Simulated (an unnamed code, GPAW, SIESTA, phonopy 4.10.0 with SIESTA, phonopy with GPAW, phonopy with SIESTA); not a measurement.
# AlN (P6_3mc): modes at Γ in several programs, part 2 of 2

Wanted: relaxed cell and Γ modes of AlN (P6_3mc), from more than one program.

GPAW 26.7.0; DFT LDA, scalar-relativistic, plane waves, GPAW PAW setups (first level; the others are named where they enter).

So far. Step 5 (From forces to phonons, GPAW LDA (own cell)): The lowest optical mode at Γ lies at 236 cm⁻¹. Step 6 (Relaxing the cell, SIESTA LDA DZP): Its volume is 0.3 % below that of the first level.

The database entry behind the starting cell differs from later determinations by our own check (inner coordinate u about 0.002 short), so it need not match the best structure at ambient conditions.

## 7. Forces on displaced atoms, SIESTA LDA DZP (own cell)

Level of this step: DFT LDA, numerical atomic orbitals (DZP), PseudoDojo norm-conserving pseudopotentials converted to PSML (SIESTA).

The input, forces.py:

```python
import os
import numpy as np
from ase.io import read, write
from ase.units import Rydberg
from ase.calculators.siesta import Siesta
from ase.calculators.siesta.parameters import Species
from glob import glob

def calculator(label):
    return Siesta(label='siesta', directory=label, command='mpirun -n 4 siesta < PREFIX.fdf > PREFIX.out', xc='PW92', basis_set='DZP',
                  energy_shift=0.005 * Rydberg, mesh_cutoff=800 * Rydberg, spin='non-polarized', pseudo_path=os.path.abspath('pseudo'), symlink_pseudos=True,
                  species=[Species(symbol=e, basis_set='DZP', pseudopotential=e + '.psml') for e in ['Al', 'N']],
                  fdf_arguments={'kgrid.MonkhorstPack': ['9 0 0 0.0', '0 9 0 0.0', '0 0 4 0.0'], 'SCF.DM.Tolerance': 1e-6, 'MaxSCFIterations': 200, 'SCF.MustConverge': True,
                                 'ElectronicTemperature': '0.01 eV', 'SCF.Mixer.Weight': 0.2, 'SCF.Mixer.History': 8, 'Diag.ParallelOverK': True,
                                 'Grid.CellSampling': ['0.5 0.5 0.0', '0.5 0.0 0.5', '0.0 0.5 0.5']})

forces = []
for name in sorted(glob('POSCAR-*')):
    atoms = read(name, format='vasp')
    atoms.calc = calculator(name.replace('POSCAR', 'disp'))
    forces.append(atoms.get_forces())
    print(name, 'energy', round(atoms.get_potential_energy(), 6), 'eV  largest force', round(float(abs(forces[-1]).max()), 5), 'eV/A', flush=True)
np.save('forces.npy', np.array(forces))
```

The input, POSCAR:

```
Al N 
 1.0000000000000000
     3.0906887907669902    0.0000000000000000    0.0000000000000000
    -1.5453443953834951    2.6766150079960207    0.0000000000000000
     0.0000000000000000    0.0000000000000000    4.9533417999999996
 Al  N  
   2   2
Direct
  0.3333333333333334  0.6666666666666666 -0.0007417000000001
  0.6666666666666667  0.3333333333333333  0.4992583000000000
  0.3333333333333334  0.6666666666666666  0.3807594000000000
  0.6666666666666667  0.3333333333333333  0.8807594000000000
```

The input, displace.py:

```python
import phonopy
from phonopy.interface.calculator import read_crystal_structure, write_supercells_with_displacements

cell, info = read_crystal_structure('POSCAR', interface_mode='vasp')
ph = phonopy.Phonopy(cell, supercell_matrix=[1, 1, 1], primitive_matrix='P')
ph.generate_displacements(distance=0.02)
write_supercells_with_displacements('vasp', ph.supercell, ph.supercells_with_displacements)
ph.save('phonopy_disp.yaml')
print(len(ph.supercells_with_displacements), 'displaced supercells of', len(ph.supercell), 'atoms')
```

Run with:

```console
$ python displace.py
$ python forces.py
```

The log of the run:

```text
POSCAR-001 energy -698.2393 eV  largest force 0.381 eV/A
POSCAR-002 energy -698.239326 eV  largest force 0.36283 eV/A
POSCAR-003 energy -698.239521 eV  largest force 0.33984 eV/A
POSCAR-004 energy -698.239518 eV  largest force 0.35408 eV/A
```

Numbers from this step:

```
net force left over, by displaced cell : 2.80e-4, 3.30e-4, 8.00e-5, 1.10e-4 eV/Å
```

The largest force components lie between 0.34 and 0.38 eV/Å.

## 8. From forces to phonons, SIESTA LDA DZP (own cell)

The input, phonons.py:

```python
import numpy as np
import phonopy

ph = phonopy.load('phonopy_disp.yaml', produce_fc=False, is_nac=False)
f = np.load('forces.npy')
ph.forces = f - f.mean(axis=1, keepdims=True)
ph.produce_force_constants()
ph.symmetrize_force_constants()
ph.run_qpoints([[0, 0, 0]])
print('THz', np.round(ph.qpoints.frequencies[0], 3))
ph.set_irreps([0, 0, 0], degeneracy_tolerance=0.05)
ph.show_irreps()
```

Run with:

```console
$ python phonons.py
```

The log of the run:

```text
THz [-0.     0.     0.     7.105  7.105 16.604 18.847 20.187 20.187 20.46
 20.46  21.903]

-------------------------------
  Irreducible representations
-------------------------------
q-point: [0. 0. 0.]
Point group: 6mm
Point group at q-point: 6mm

Original rotation matrices:

     1         2         3         4         5         6
 --------  --------  --------  --------  --------  --------
  1  0  0   1 -1  0   0 -1  0  -1  0  0  -1  1  0   0  1  0
  0  1  0   1  0  0   1 -1  0   0 -1  0  -1  0  0  -1  1  0
  0  0  1   0  0  1   0  0  1   0  0  1   0  0  1   0  0  1

     7         8         9        10        11        12
 --------  --------  --------  --------  --------  --------
  0  1  0   1  0  0   1 -1  0   0 -1  0  -1  0  0  -1  1  0
  1  0  0   1 -1  0   0 -1  0  -1  0  0  -1  1  0   0  1  0
  0  0  1   0  0  1   0  0  1   0  0  1   0  0  1   0  0  1

Transformation matrix:

 1.000  0.000  0.000
 0.000  1.000  0.000
 0.000  0.000  1.000

Rotation matrices after transformation matrix:

     E        C6        C3        C2        C3        C6
 --------  --------  --------  --------  --------  --------
  1  0  0   1 -1  0   0 -1  0  -1  0  0  -1  1  0   0  1  0
  0  1  0   1  0  0   1 -1  0   0 -1  0  -1  0  0  -1  1  0
  0  0  1   0  0  1   0  0  1   0  0  1   0  0  1   0  0  1

    sgd       sgv       sgd       sgv       sgd       sgv
 --------  --------  --------  --------  --------  --------
  0  1  0   1  0  0   1 -1  0   0 -1  0  -1  0  0  -1  1  0
  1  0  0   1 -1  0   0 -1  0  -1  0  0  -1  1  0   0  1  0
  0  0  1   0  0  1   0  0  1   0  0  1   0  0  1   0  0  1

Character table:

  1 (  -0.000): Not found. Try adjusting tolerance value in IRREPS.
    ( 3,   0.0) ( 2,   0.0) ( 0,   0.0) ( 1, 180.0) ( 0,   0.0) ( 2,   0.0)
    ( 1,   0.0) ( 1,   0.0) ( 1,   0.0) ( 1,   0.0) ( 1,   0.0) ( 1,   0.0)

  4 (   7.105): E2
    ( 2,   0.0) ( 1, 180.0) ( 1, 180.0) ( 2,   0.0) ( 1, 180.0) ( 1, 180.0)
    ( 0,   0.0) ( 0,   0.0) ( 0,   0.0) ( 0,   0.0) ( 0,   0.0) ( 0,   0.0)

  6 (  16.604): B1
    ( 1,   0.0) ( 1, 180.0) ( 1,   0.0) ( 1, 180.0) ( 1,   0.0) ( 1, 180.0)
    ( 1, 180.0) ( 1,   0.0) ( 1, 180.0) ( 1,   0.0) ( 1, 180.0) ( 1,   0.0)

  7 (  18.847): A1
    ( 1,   0.0) ( 1,   0.0) ( 1,   0.0) ( 1,   0.0) ( 1,   0.0) ( 1,   0.0)
    ( 1,   0.0) ( 1,   0.0) ( 1,   0.0) ( 1,   0.0) ( 1,   0.0) ( 1,   0.0)

  8 (  20.187): E2
    ( 2,   0.0) ( 1, 180.0) ( 1, 180.0) ( 2,   0.0) ( 1, 180.0) ( 1, 180.0)
    ( 0,   0.0) ( 0,   0.0) ( 0,   0.0) ( 0,   0.0) ( 0,   0.0) ( 0,   0.0)

 10 (  20.460): E1
    ( 2,   0.0) ( 1,   0.0) ( 1, 180.0) ( 2, 180.0) ( 1, 180.0) ( 1,   0.0)
    ( 0,   0.0) ( 0,   0.0) ( 0,   0.0) ( 0,   0.0) ( 0,   0.0) ( 0,   0.0)

 12 (  21.903): B1
    ( 1,   0.0) ( 1, 180.0) ( 1,   0.0) ( 1, 180.0) ( 1,   0.0) ( 1, 180.0)
    ( 1, 180.0) ( 1,   0.0) ( 1, 180.0) ( 1,   0.0) ( 1, 180.0) ( 1,   0.0)
```

Worked out from the results:

```yaml
highest_optical_zone_centre_mode_no_lo_to_term: 730.6 cm⁻¹
lowest_optical_zone_centre_mode: 237 cm⁻¹
```

No LO-TO term; unit eigenvectors of the mass-weighted matrix. Modes at Γ, with each element's share of the kinetic energy:

```tsv
mode	frequency (cm⁻¹)	Al %	N %
1	0.0	66	34
2	0.0	66	34
3	0.0	66	34
4	237.0	71	29
5	237.0	71	29
6	553.8	100	0
7	628.7	34	66
8	673.4	29	71
9	673.4	29	71
10	682.5	34	66
11	682.5	34	66
12	730.6	0	100
```

The highest optical mode goes from 722 cm⁻¹ in the first level to 731 cm⁻¹, in a cell 0.3 % smaller, which alone would push it that way.

## 9. Side by side: GPAW LDA 600 (own cell) and SIESTA LDA DZP (own cell)

Modes are matched by rank at each shared wavevector, so modes of unlike symmetry can be paired where their order differs.

Worked out from the results:

```yaml
root_mean_square_difference: 3.47 cm⁻¹
largest_difference: 8.31 cm⁻¹
```

Mode numbers are those of the first run; the acoustic modes at Γ are left out. Frequencies side by side, by row:

```tsv
q (reciprocal lattice)	mode	GPAW LDA 600 (own cell) (cm⁻¹)	SIESTA LDA DZP (own cell) (cm⁻¹)
0 0 0	4	236.1	237
0 0 0	5	236.1	237
0 0 0	6	555.2	553.8
0 0 0	7	624.7	628.7
0 0 0	8	670.2	673.4
0 0 0	9	670.2	673.4
0 0 0	10	682.4	682.5
0 0 0	11	682.4	682.5
0 0 0	12	722.3	730.6
```

The largest difference on the solved modes is 8.3 cm⁻¹, 1.2 % of the first level's highest frequency, between 722 and 731 cm⁻¹ as paired by rank.

## 10. The ladder

Results are set side by side.

Optical modes at the zone centre, no LO-TO term. Levels:

```tsv
level	volume (Å³/atom)	highest (cm⁻¹)	median (cm⁻¹)	lowest optical (cm⁻¹)	imaginary modes
GPAW LDA 600 (own cell)	10.27	722.3	670.2	236.1	0
SIESTA LDA DZP (own cell)	10.24	730.6	673.4	237	0
```

The highest mode spans 722.3 to 730.6 cm⁻¹ over the rows.

## 11. Results

* space group after relaxation: P6_3mc
* highest and lowest optical mode, GPAW LDA 600 (own cell): 722 and 236 cm⁻¹
* highest and lowest optical mode, SIESTA LDA DZP (own cell): 731 and 237 cm⁻¹
* highest optical zone-centre mode (no LO-TO term) (first level): 722.3 cm⁻¹

With GPAW LDA the optical modes of AlN at the zone centre run from 236 to 722 cm⁻¹, so it is stable at Γ. Without the LO-TO term the highest polar mode is the transverse one. Each in its own relaxed cell, SIESTA LDA DZP misses GPAW LDA 600 by 0.48 % of its highest frequency (root mean square). Where modes are paired by rank, a crossing of modes can hide larger changes than these shares show. No row of the table has an imaginary mode at the zone centre; other wavevectors were not solved. No LO-TO term was added to the displaced-cell results, so polar modes near Γ lack their splitting. These are harmonic frequencies at zero temperature: anharmonic shifts and linewidths and thermal expansion are left out.

[Host names and launcher messages were left out of these logs when they were recorded.]

[Logs are printed without paths, hosts, clocks, repeated set-up lines and the standing remarks that a program may print on its own settings, such as how far it seeks lower states.]

[Hosts, paths, dates, database ids (printed as entryN), source tags and the programs' standing remarks are cut or masked in the printed files.]
